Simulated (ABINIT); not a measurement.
# Ag3SI (R3): changed settings of a GW run in ABINIT, part 2 of 2

A base run on Ag3SI (R3), then changed inputs.

ABINIT 10.8.3; LDA and many-body steps on it, plane waves. Known limits of the many-body steps: not at the basis limit; mesh may overstate the screening; d shell near the gap, gap tends to lie low; no spin-orbit coupling; coarse k mesh.

So far. Step 3 (Base): The gap on the mesh goes from 0.52 eV to 1.17 eV, a correction of +0.65 eV. Step 4 (Broadening of the poles): Against G0W0 in ABINIT (2×2×2 mesh, 175 bands, screening to 141.5 eV, Godby-Needs plasmon pole), the gap moves by +0.000 eV.

## (5) A keyword of another program

Level of this step: G0W0 on LDA, plane waves, norm-conserving pseudopotentials (ABINIT).

Contents of run.abi:

```
acell 3*1.0 Angstrom
rprim 
  3.441686693909 1.987058739195 2.810125418200
  -3.441686693909 1.987058739195 2.810125418200
  0.000000000000 -3.974117478390 2.810125418200
ntypat 3
znucl 47 16 53
natom 5
typat 1 1 1 2 3
xred 
  0.530000000000 0.889500000000 0.017500000000
  0.017500000000 0.530000000000 0.889500000000
  0.889500000000 0.017500000000 0.530000000000
  0.031900000000 0.031900000000 0.031900000000
  0.500000000000 0.500000000000 0.500000000000
pp_dirpath "pseudos"
pseudos "Ag.upf, S.upf, I.upf"
ecut 39
ngkpt 2 2 2
nshiftk 1
shiftk 0 0 0
kptopt 1
chksymbreak 0
istwfk *1
occopt 1
irdwfk 1
optdriver 4
nband 175
gwcalctyp 0
ecutsigx 39
symsigma 1
nkptgw 2
kptgw 
  0.5000000000 0.5000000000 0.0000000000
  0.0000000000 0.0000000000 0.0000000000
bdgw 
  34 37
  34 38
ecuteps 5.2
irdscr 1
ppmodel 1
nomega 100
indata_prefix "in"
outdata_prefix "out"
tmpdata_prefix "tmp"
```

Launch:

```console
$ OMP_NUM_THREADS=1 mpirun -n 4 abinit run.abi > log
```

Output:

```text
.Version 10.8.3 of ABINIT. v10.8.2 released Aug 2026.

 Symmetries : space group R3 (#146); Bravais hR (rhombohedral)
================================================================================
 Values of the parameters that define the memory need of the present run
     intxc =       0    ionmov =       0      iscf =       7    lmnmax =       6
     lnmax =       6     mgfft =      54  mpssoang =       3    mqgrid =    3001
     natom =       5  nloc_mem =       1    nspden =       1   nspinor =       1
    nsppol =       1      nsym =       3    n1xccc =    2501    ntypat =       3
    occopt =       1   xclevel =       1
-    mband =         175        mffmem =           1         mkmem =           1
       mpw =        9104          nfft =      157464          nkpt =           4
================================================================================
  Rough estimation (10% accuracy) of disk space for files :
================================================================================

--------------------------------------------------------------------------------
------------- Echo of variables that govern the present computation ------------
--------------------------------------------------------------------------------
 -outvars: echo values of preprocessed input variables --------
            acell      1.8897261259E+00  1.8897261259E+00  1.8897261259E+00 Bohr

             bdgw          34      37      34      38
      chksymbreak           0
             ecut      3.90000000E+01 Hartree
          ecuteps      5.20000000E+00 Hartree
         ecutsigx      3.90000000E+01 Hartree
          ecutwfn      3.90000000E+01 Hartree
-          fftalg         312
           irdscr           1
           irdwfk           1

              ixc       -1012
[...]
npwsigx        9045
           npwwfn        9045
             nsym           3
           ntypat           3
              occ      2.000000  2.000000  2.000000  2.000000  2.000000  2.000000
                       2.000000  2.000000  2.000000  2.000000  2.000000  2.000000
                       2.000000  2.000000  2.000000  2.000000  2.000000  2.000000
                       2.000000  2.000000  2.000000  2.000000  2.000000  2.000000
[...]
0.000000  0.000000  0.000000  0.000000  0.000000  0.000000
   [... 19 further rows ...]
                       0.000000  0.000000  0.000000  0.000000  0.000000  0.000000
                       0.000000
        optdriver           4
            rprim      3.4416866939E+00  1.9870587392E+00  2.8101254182E+00
[...]
spgroup         146

             xred      5.3000000000E-01  8.8950000000E-01  1.7500000000E-02
[...]
3.1900000000E-02  3.1900000000E-02  3.1900000000E-02
                       5.0000000000E-01  5.0000000000E-01  5.0000000000E-01
            znucl       47.00000   16.00000   53.00000

================================================================================

 chkinp: Checking input parameters for consistency.

--- !ERROR
message: |
    Found token: `NOMEGA` in the input file.
    This name is not one of the registered input variable names (see
    Action: check your input file. Perhaps you mistyped the input variable,
    or specified "img", although this was not permitted for this input variable.

--- !ERROR
message: |
    Found token: `NOMEGA` in the input file.
    This name is not one of the registered input variable names (see
    Action: check your input file. Perhaps you mistyped the input variable,
    or specified "img", although this was not permitted for this input variable.

--- from the log ---
Found token: `NOMEGA` in the input file.
    This name is not one of the registered input variable names (see
    Action: check your input file. Perhaps you mistyped the input variable,
    or specified "img", although this was not permitted for this input variable.
```

Elapsed: 0.78 s, on 4 MPI ranks of Arm Neoverse V2, shared host; peak memory 0.05 GiB.

The run stopped with an error after 0.78 s.

The program's words: Found token: `NOMEGA` in the input file. This name is not one of the registered input variable names (see Action: check your input file. Perhaps you mistyped the input variable, or specified "img", although this was not permitted for this input variable.

The fault put into this input: a keyword of another program.

## (6) The runs together

Times are wall times on 4 MPI ranks of Arm Neoverse V2, shared host, good to a factor of about two. A run's time includes the screening step that it read.

```tsv
run	mesh	bands	screening cutoff (eV)	DFT gap (eV)	gap on the mesh (eV)	direct (eV)	ε∞ used	time
base	2×2×2	175	141.5	0.520	1.166	1.607	27.31	86 s
broadening of the poles	2×2×2	175	141.5	0.520	1.166	1.607	27.31	87 s
```

## (7) Summary of results

```yaml
base: 1.166 eV
broadening_of_the_poles: 1.166 eV
known_limits: not at the basis limit; mesh may overstate the screening; d shell near the gap, gap tends to lie low; no spin-orbit coupling; coarse k mesh
```

In words: Broadening of the poles: no change against base (keys changed: zcut). Bands and cutoff are finite, so the gap is not at the basis limit. The miss can reach some tenths of an eV and take either sign; the mesh is an error of its own. In the G0W0 runs levels were corrected at 2 k points alone, so a gap called «on the mesh» is the least over those, and an edge elsewhere would be missed. The 2×2×2 mesh is coarse for this cell, which bears on the long-range parts of exchange and screening. The RPA ε∞ on this mesh reaches over 25; with a narrow direct gap a coarse mesh can overstate it, and the correction is then too small. A d shell, filled or nearly so, lies near the gap. One-shot GW converges very slowly in bands there, not always from below, and on a semilocal start the gap tends to come out low; starts rich in exact exchange can overshoot instead. The many-body steps are scalar-relativistic: spin-orbit coupling is not in them.

[Paths, hosts, dates, memory and timing lines, banners, echoed tables and standing remarks are left out of the program output.]

[Logs are printed without paths, hosts, clocks, repeated set-up lines and the standing remarks that a program may print on its own settings, such as how far it seeks lower states.]

[Runs of the session that timed out or met a known fault of the program may be left out.]

[Hosts, paths, dates, database ids (printed as entryN), source tags and the programs' standing remarks are cut or masked in the printed files.]

[G0W0 gaps are taken among the corrected bands and points alone; a level outside them can change the order at an edge.]

[Where the unnamed code stands beside ABINIT at settings called matched, ABINIT's density can come from a denser mesh and the files from another edition; pairs whose starting gaps differed by over 0.03 eV were left out, so agreement reads better than it is.]
